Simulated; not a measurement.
# V_F (0) in a 64-atom cell of LiTaF6 (R-3), part 2 of 3

How does the lattice of LiTaF6 (R-3) respond to V_F at charge 0, and which states lie at the filling edge? The model is a cell of 64 host atoms with 1 F taken out.

Plane-wave PAW DFT, LDA, r2SCAN and PBEsol; relaxation and single points of a defect supercell.

So far: Starting point; Relaxing the atoms, LDA.

**3. Single point on the relaxed structure**

Level of this step: plane-wave PAW DFT, LDA; single point of a neutral defect supercell on the structure relaxed with LDA.

Defect states can disperse in a cell of this size, so the energy is taken again at a 2×2×2 shifted mesh, on the relaxed structure. This run also reports how far each state near the gap is spread, and the spin density at the nuclei.

The sampling is now a 2×2×2 shifted mesh.

Contents of q0_M1.point/input.yaml:

```yaml
crystal:
  checkpoint: "../q0_M1.relax.run"
  host: checkpoint
basis:
  ecutwfc: 420
  xc_grid: 2
hamiltonian:
  xc: lda
kpoints:
  mp_grid: { grid: [2, 2, 2], shift: [0.5, 0.5, 0.5] }
magnetization:
  spin_polarized: true
  initial_magnetization: 1
  spin_locking: { lock_magnetization: hard }
scf:
  occupations: { method: fermi_dirac, width: 0.01 }
  max_iter: 60
output:
  forces: true
  eigenvalues: true
  charged_corrections:
    epsilon: 2.33
    static_epsilon: [6.24, 6.24, 6.42]
    defect_position: [0.377305, 0.569513, 0.675165]
  eigenstates: { localisation: true }
  populations: true
  efg: {}
checkpoint:
  write: "../q0_M1.point.run"
  compress: false
  write_wavefunctions: false
  write_every: 100000
```

The run is started by

```sh
> dft run input.yaml --threads 4 --pin off --max-ram 6594MiB --backend cpu --events-out ev --progress --plain --runs-dir out
```

Numbers of over 12 decimals in the logs are rounded to 6 here.

Log:

```text
[...]
crystal.checkpoint: the structure is that of <dir>, a `relax` run, at its step 13: its result, under lda at a charge of 0 e; 63 atoms read, 1 with a starting moment; this run starts in the magnetic order that was found there; [...]
Ta: output.efg is read without spin–orbit coupling, which moves field gradients at and beside such atoms by some per cent and up to a factor of two; PAW files take it under magnetization.noncollinear and magnetization.spin_orbit
[...]
Crystal: 63 atoms, lattice volume = 779.824 Å³
Basis set: ecut = 420 eV, 15251 PW (Γ), exchange–correlation on 144×144×144 points (8 copies of the dense FFT grid, shifted against one another)
Bands: 292, of which v1, the nominal top of the filled ones, is band 229 counted from 1 (228 counted from 0)
Symmetry: 1 space group operations
[...]
k-points: 4 of 8 (time reversal used)
[...]
Starting moments: Σ|m| = 1 μB on 1 of 63 sites
[...]
SCF iter   1: F=—  HF=-116466.216823 eV  |F-HF|=—  |Δ(HF+E_count)|=         —  Δρ=3.94e-2 (↑3.94e-2 ↓3.89e-2)  dr2=6.02e1  dr2_m=1.67e-1  M=1.000 μB ∫|m|=1.053 μB  β_m=0.30  ethr=3.10e-3  ⟨swp⟩=5.9  Hψ=7885  notcnv=0  defer=316
[...]
SCF iter  13: F=-116450.282547 eV  HF=-116450.282547 eV  |F-HF|=1.18e-8  |Δ(HF+E_count)|=   1.53e-8  Δρ=6.49e-7 (↑6.47e-7 ↓6.49e-7)  dr2=1.85e-8  dr2_m=6.45e-11  M=1.000 μB ∫|m|=1.042 μB  ethr=2.19e-11  ⟨swp⟩=9.8  Hψ=10427  notcnv=0
SCF 1 converged in 13 iterations: F = -116450.282547 eV  dr2 = 1.85e-8
[...]
SCF converged after 13 iterations
[...]
Magnetization: 1.0000 μB (229.0000 up, 228.0000 down)
Absolute magnetization: 1.0440 μB (∫|ρ↑−ρ↓|, with the PAW one-centre terms)
[...]
Per-site moments (μB) at R_I (Å): [(4.951200667512342e-7, 0.798064), (0.00010492, 0.779477), (-2.860835139627223e-5, 0.781304), [... 60 left out ...]
Free energy (F): -116450.282547 eV
[...]
Internal energy: -116450.282547 eV  (E = F + TS)
E sigma→0 (E₀):  -116450.282547 eV
Fermi energy:    6.831193 (↑ 6.838854, ↓ 3.982853) eV
[...]
--- Forces (eV/Å), atoms counted from 1 ---
  atom   1  Li     0.00206018    -0.00056295     0.00437923
  atom   2  Ta    -0.00588454     0.01348292     0.00445188
  [... 10 atoms left out ...]
  atom  13  F      0.02250588    -0.04430866    -0.03887220
  [... 5 atoms left out ...]
  atom  19  F     -0.05419847     0.02434431    -0.03857920
  [... 5 atoms left out ...]
  atom  25  Li     0.00375998     0.00227370     0.00157211
  [... 1 atom left out ...]
  atom  27  F     -0.00374444    -0.00336931     0.00672892
  [... 1 atom left out ...]
  atom  29  F     -0.00279095     0.00298103     0.00277297
  atom  30  F     -0.02597865    -0.00073555    -0.00566364
  atom  31  F     -0.01451870    -0.01921057     0.00360767
  [... 13 atoms left out ...]
  atom  45  F      0.04015572    -0.02237516     0.03323401
  [... 9 atoms left out ...]
  atom  55  F     -0.02075524     0.03930016     0.02755782
  [... 1 atom left out ...]
  atom  57  Ta     0.00252301    -0.02677143     0.08586011
  [... 6 atoms left out ...]
  max |Σ_I F_I| component: 2.06e-5 eV/Å
--- PAW observables at the nuclei: V_zz in 10²¹ V/m², potentials from the cell's mean, atoms counted from 1 ---
  [... 24 lines on atoms farther from the defect left out ...]
  atom  13  F  V_zz =    +5.167898   η = 0.3002   by run symmetry: allowed
            electrostatic potential = -735.830137 V   contact ρ = 3085.251054 e/Å³   contact ρ_s (e/Å³): all electrons +0.118562, valence +0.148588
  [... 10 lines on atoms farther from the defect left out ...]
  atom  19  F  V_zz =    +6.460603   η = 0.3809   by run symmetry: allowed
[...]
atom  25  Li V_zz =    +0.100583   η = 0.1083   by run symmetry: allowed
[...]
atom  27  F  V_zz =    +4.673644   η = 0.0417   by run symmetry: allowed
[...]
atom  29  F  V_zz =    +4.342372   η = 0.1395   by run symmetry: allowed
[...]
atom  30  F  V_zz =    +4.713157   η = 0.0811   by run symmetry: allowed
[...]
atom  31  F  V_zz =    +4.623957   η = 0.1633   by run symmetry: allowed
[...]
atom  45  F  V_zz =    +4.484488   η = 0.7153   by run symmetry: allowed
[...]
atom  55  F  V_zz =    +4.471575   η = 0.7812   by run symmetry: allowed
[...]
atom  57  Ta V_zz =   +46.407082   η = 0.5292   by run symmetry: allowed
[...]
--- Band table (eV; the first three rows and the last of 8) ---
[...]
[... further k-points left out ...]
--- Löwdin populations: 63 sites ---
  site symbol       q [e]    m [muB]
     0     Li      2.2729     0.0001
     1     Ta     10.9626     0.0005
  [... 10 atoms left out ...]
    12      F      7.4405     0.0105
  [... 5 atoms left out ...]
    18      F      7.4663     0.0294
  [... 5 atoms left out ...]
    24     Li      2.2605     0.0125
  [... 1 atom left out ...]
    26      F      7.4390     0.0003
  [... 1 atom left out ...]
    28      F      7.4306     0.0005
    29      F      7.4294     0.0010
    30      F      7.4353     0.0013
  [... 13 atoms left out ...]
    44      F      7.4352     0.0018
  [... 9 atoms left out ...]
    54      F      7.4221    -0.0064
  [... 1 atom left out ...]
    56     Ta     11.2902     0.8065
  [... 6 atoms left out ...]
  spilling = 0.003963 (of n_electrons = 457.000000)
```

It took 3.2 min on 4 threads of Arm Neoverse V2, shared host; peak memory 4.4 GiB.

In the SCF lines HF is the Harris–Foulkes energy and dr2 the Hartree energy of the density residual, in eV; the loop may stop once dr2 is under the threshold and the program's other checks hold. Hψ counts applications of the Hamiltonian.

Under LDA at a 2×2×2 shifted mesh the largest force component on this structure is 0.09 eV/Å.

From eigenstates.tsv, first k-point; energies on the run's zero. The participation number counts the atoms that a state is spread over, of 63; bands count from 0.

```tsv
spin	band	energy (eV)	occupation	participation	largest share on	share
down	222	0.505	1.00	24.5	F4	0.07
down	223	0.517	1.00	30.1	F53	0.08
down	224	0.541	1.00	17.2	F43	0.15
down	225	0.590	1.00	6.8	F13	0.29
down	226	0.834	1.00	3.1	F19	0.54
down	227	0.896	1.00	2.8	F19	0.58
down	228	7.058	0.00	7.4	Ta18	0.31
down	229	7.101	0.00	10.1	Ta2	0.25
down	230	7.116	0.00	12.0	Ta18	0.18
down	231	7.124	0.00	12.0	Ta18	0.21
down	232	7.135	0.00	6.7	Ta18	0.32
up	223	0.516	1.00	30.2	F53	0.08
up	224	0.536	1.00	18.5	F43	0.15
up	225	0.565	1.00	9.4	F13	0.22
up	226	0.758	1.00	3.1	F19	0.53
up	227	0.870	1.00	3.1	F19	0.53
up	228	6.542	1.00	3.3	Ta57	0.53
up	229	7.085	0.00	9.7	Ta18	0.25
up	230	7.101	0.00	11.2	Ta18	0.24
up	231	7.118	0.00	12.5	Ta2	0.20
up	232	7.127	0.00	8.5	Ta2	0.24
up	233	7.143	0.00	9.1	Ta18	0.28
```

Under LDA at the first k-point of a 2×2×2 shifted mesh, the highest filled state is spin up, spread over 3 of 63 atoms, and the lowest empty one, 0.52 eV above it, is spin down, spread over 7 of 63 atoms.

Valence electrons by atom (Löwdin), nearest atoms first, with the excess over far atoms of the same element, which can also hold differences between inequivalent host sites (the log counts sites from 0):

```tsv
atom	distance from the centre (Å)	electrons	excess
Li25	2.11	2.260	-0.013
Ta57	2.18	11.290	0.328
F55	2.56	7.422	0.000
F45	2.57	7.435	0.013
F27	2.60	7.439	0.017
F19	2.66	7.466	0.044
F13	2.70	7.440	0.018
F31	2.70	7.435	0.013
```

The largest moments in the atoms' spheres: Ta57 0.23, F35 0.04, F19 0.03, F13 0.01, Ta18 0.01, F55 -0.01 μB.

Isotropic hyperfine couplings from the contact spin densities (Fermi contact term with core polarisation, no dipolar part), the largest:

```tsv
atom	isotope	distance from the centre (Å)	contact spin density (e/Å³)	A (MHz)
Ta57	181Ta	2.18	23.8	1913.4
F35	19F	4.01	0.377	235.4
F19	19F	2.66	0.243	151.2
F13	19F	2.70	0.119	73.9
F54	19F	5.00	0.0994	61.9
F34	19F	5.06	0.0506	31.5
F55	19F	2.56	0.0354	22.1
F23	19F	5.21	0.0314	19.6
F30	19F	2.74	0.0301	18.8
F29	19F	2.70	0.0242	15.1
```

**4. Single point, r2SCAN**

r2SCAN on the same structure is run to see how far the result rests on the functional, though not on the errors that semilocal functionals share; the sampling changes too, to the zone centre alone, so differences hold both changes.

The sampling is now the zone centre alone.

Contents of q0_M1.r2scan/input.yaml:

```yaml
crystal:
  checkpoint: "../q0_M1.relax.run"
  host: checkpoint
basis:
  ecutwfc: 500
  xc_grid: 2
hamiltonian:
  xc: r2scan
kpoints:
  mp_grid: { grid: [1, 1, 1] }
magnetization:
  spin_polarized: true
  initial_magnetization: 1
  spin_locking: { lock_magnetization: hard }
scf:
  occupations: { method: fermi_dirac, width: 0.01 }
  max_iter: 60
output:
  forces: true
  eigenvalues: true
  charged_corrections:
    epsilon: 2.33
    static_epsilon: [6.24, 6.24, 6.42]
    defect_position: [0.377305, 0.569513, 0.675165]
checkpoint:
  write: "../q0_M1.r2scan.run"
  compress: false
  write_wavefunctions: false
  write_every: 100000
```

Log:

```text
[...]
Warning: This run holds its total moment fixed (magnetization.spin_locking.lock_magnetization: hard) and mixes its density by anderson or broyden (scf.mixing.algorithm, typed or taken by auto). [...]
[...]
Crystal: 63 atoms, lattice volume = 779.824 Å³
Basis set: ecut = 500 eV, 19797 PW (Γ), exchange–correlation on 160×160×160 points (8 copies of the dense FFT grid, shifted against one another)
Bands: 292, of which v1, the nominal top of the filled ones, is band 229 counted from 1 (228 counted from 0)
Symmetry: 1 space group operations
[...]
k-points: 1
[...]
Starting moments: Σ|m| = 1 μB on 1 of 63 sites
[...]
--- Forces (eV/Å), atoms counted from 1 ---
  atom   1  Li     0.01141299    -0.00234150     0.01368549
  atom   2  Ta    -0.01864094     0.00954521     0.02657528
  [... 10 atoms left out ...]
  atom  13  F      0.23426954    -0.37627747    -0.24148778
  [... 5 atoms left out ...]
  atom  19  F     -0.44438785    -0.01811005    -0.22016346
  [... 5 atoms left out ...]
  atom  25  Li     0.05512485     0.02030512    -0.02733870
  [... 1 atom left out ...]
  atom  27  F     -0.17692331    -0.05487431    -0.14266458
  [... 1 atom left out ...]
  atom  29  F      0.15662276    -0.14413250    -0.11525291
  atom  30  F      0.17207688     0.05678380     0.08201004
  atom  31  F     -0.13197567     0.09754790     0.08267974
  [... 13 atoms left out ...]
  atom  45  F      0.33683558    -0.04405564     0.29891789
  [... 9 atoms left out ...]
  atom  55  F     -0.26556251     0.26570996     0.29329341
  [... 1 atom left out ...]
  atom  57  Ta    -0.04060036    -0.14009134     0.30311089
  [... 6 atoms left out ...]
  max |Σ_I F_I| component: 1.02e-3 eV/Å
--- Band table (eV) ---
[...]
[key lines of the parts left out:]
SCF converged after 18 iterations
Magnetization: 1.0000 μB (229.0000 up, 228.0000 down)
Free energy (F): -119334.434966 eV
Fermi energy:    6.894569 (↑ 6.898507, ↓ 4.122994) eV
```

Run time: 51 s. Hardware: 4 threads; peak memory 2.3 GiB; 3.3 min of CPU time.

Under r2SCAN at the zone centre alone the largest force component on this structure is 0.44 eV/Å, so it isn't at rest in these settings. Filled and empty levels lie 1.11 eV apart, against 0.59 eV under LDA at the same k-points.

The largest moments in the atoms' spheres: Ta57 0.26, F35 0.04, F19 0.03, F13 0.01, F55 -0.01, Ta18 0.01 μB.

**5. Levels and charges at this geometry, PBEsol**

PBEsol on the same structure is run to see how far the result rests on the functional, though not on the errors that semilocal functionals share. This run also reports how far each state near the gap is spread, and the spin density at the nuclei.

q0_M1.pbesol/input.yaml, as its differences from q0_M1.r2scan/input.yaml of step 4:

```diff
@@ -4,6 +4,6 @@
 basis:
-  ecutwfc: 500
+  ecutwfc: 420
   xc_grid: 2
 hamiltonian:
-  xc: r2scan
+  xc: pbesol
 kpoints:
@@ -24,4 +24,8 @@
     defect_position: [0.377305, 0.569513, 0.675165]
+  eigenstates: { localisation: true }
+  populations: true
+  efg: {}
 checkpoint:
-  write: "../q0_M1.r2scan.run"
+  read: "../q0_M1.relax.run"
+  write: "../q0_M1.pbesol.run"
   compress: false
```

Log:

```text
[...]
Warning: checkpoint.read: hamiltonian.xc differs: saved lda, current pbesol; the SCF iterates under this deck's functional from the saved state
[...]
Crystal: 63 atoms, lattice volume = 779.824 Å³
Basis set: ecut = 420 eV, 15251 PW (Γ), exchange–correlation on 144×144×144 points (8 copies of the dense FFT grid, shifted against one another)
Bands: 292, of which v1, the nominal top of the filled ones, is band 229 counted from 1 (228 counted from 0)
Symmetry: 1 space group operations
[...]
k-points: 1
[...]
Starting moments: Σ|m| = 1 μB on 63 of 63 sites; this step starts from the density that it was given
[...]
iter 1 solved again at ethr=5.08e-5 eV; its pass at ethr=3.10e-3 eV (dr2=2.32e-1 eV) is discarded
[...]
atom  57  Ta V_zz =   +46.865355   η = 0.5109   by run symmetry: allowed
[...]
--- Band table (eV) ---
[...]
--- Löwdin populations: 63 sites ---
  site symbol       q [e]    m [muB]
     0     Li      2.2605     0.0003
     1     Ta     10.9328     0.0010
  [... 10 atoms left out ...]
    12      F      7.4489     0.0091
  [... 5 atoms left out ...]
    18      F      7.4747     0.0267
  [... 5 atoms left out ...]
    24     Li      2.2481     0.0120
  [... 1 atom left out ...]
    26      F      7.4479     0.0002
  [... 1 atom left out ...]
    28      F      7.4395     0.0004
    29      F      7.4381     0.0005
    30      F      7.4436     0.0004
  [... 13 atoms left out ...]
    44      F      7.4434    -0.0002
  [... 9 atoms left out ...]
    54      F      7.4303    -0.0077
  [... 1 atom left out ...]
    56     Ta     11.2664     0.8214
  [... 6 atoms left out ...]
  spilling = 0.003795 (of n_electrons = 457.000000)
[key lines of the parts left out:]
SCF converged after 9 iterations
Magnetization: 1.0000 μB (229.0000 up, 228.0000 down)
Free energy (F): -117765.965829 eV
Fermi energy:    7.079121 (↑ 7.084744, ↓ 4.329361) eV
```

Wall time 21 s (4 threads); peak memory 1.6 GiB; 79 s of CPU time.

Under PBEsol at the zone centre alone the largest force component on this structure is 0.24 eV/Å, so it isn't at rest in these settings.

Under PBEsol at the zone centre alone, the highest filled state is spin up, spread over 3 of 63 atoms, and the lowest empty one, 0.73 eV above it, is spin down, spread over 8 of 63 atoms.

The largest moments in the atoms' spheres: Ta57 0.23, F35 0.04, F19 0.03, Ta18 0.01, F13 0.01, F55 -0.01 μB.

Isotropic hyperfine couplings from the contact spin densities (Fermi contact term with core polarisation, no dipolar part), the largest:

```tsv
atom	isotope	distance from the centre (Å)	contact spin density (e/Å³)	A (MHz)
Ta57	181Ta	2.18	23.9	1923.0
F35	19F	4.01	0.409	255.2
F19	19F	2.66	0.262	163.5
F13	19F	2.70	0.131	82.0
F54	19F	5.00	0.110	68.5
```

[end of part 2 of 3]

[Logs are printed without paths, hosts, clocks, repeated set-up lines and the standing remarks that a program may print on its own settings, such as how far it seeks lower states.]

[Hosts, paths, dates, database ids (printed as entryN), source tags and the programs' standing remarks are cut or masked in the printed files.]

[A defect's name tells the site on which it was built; relaxed atoms can leave that site.]

[For some hosts the program warned that the k-mesh of the response run may be too coarse for force constants and the static dielectric constant; such warnings are not shown here.]
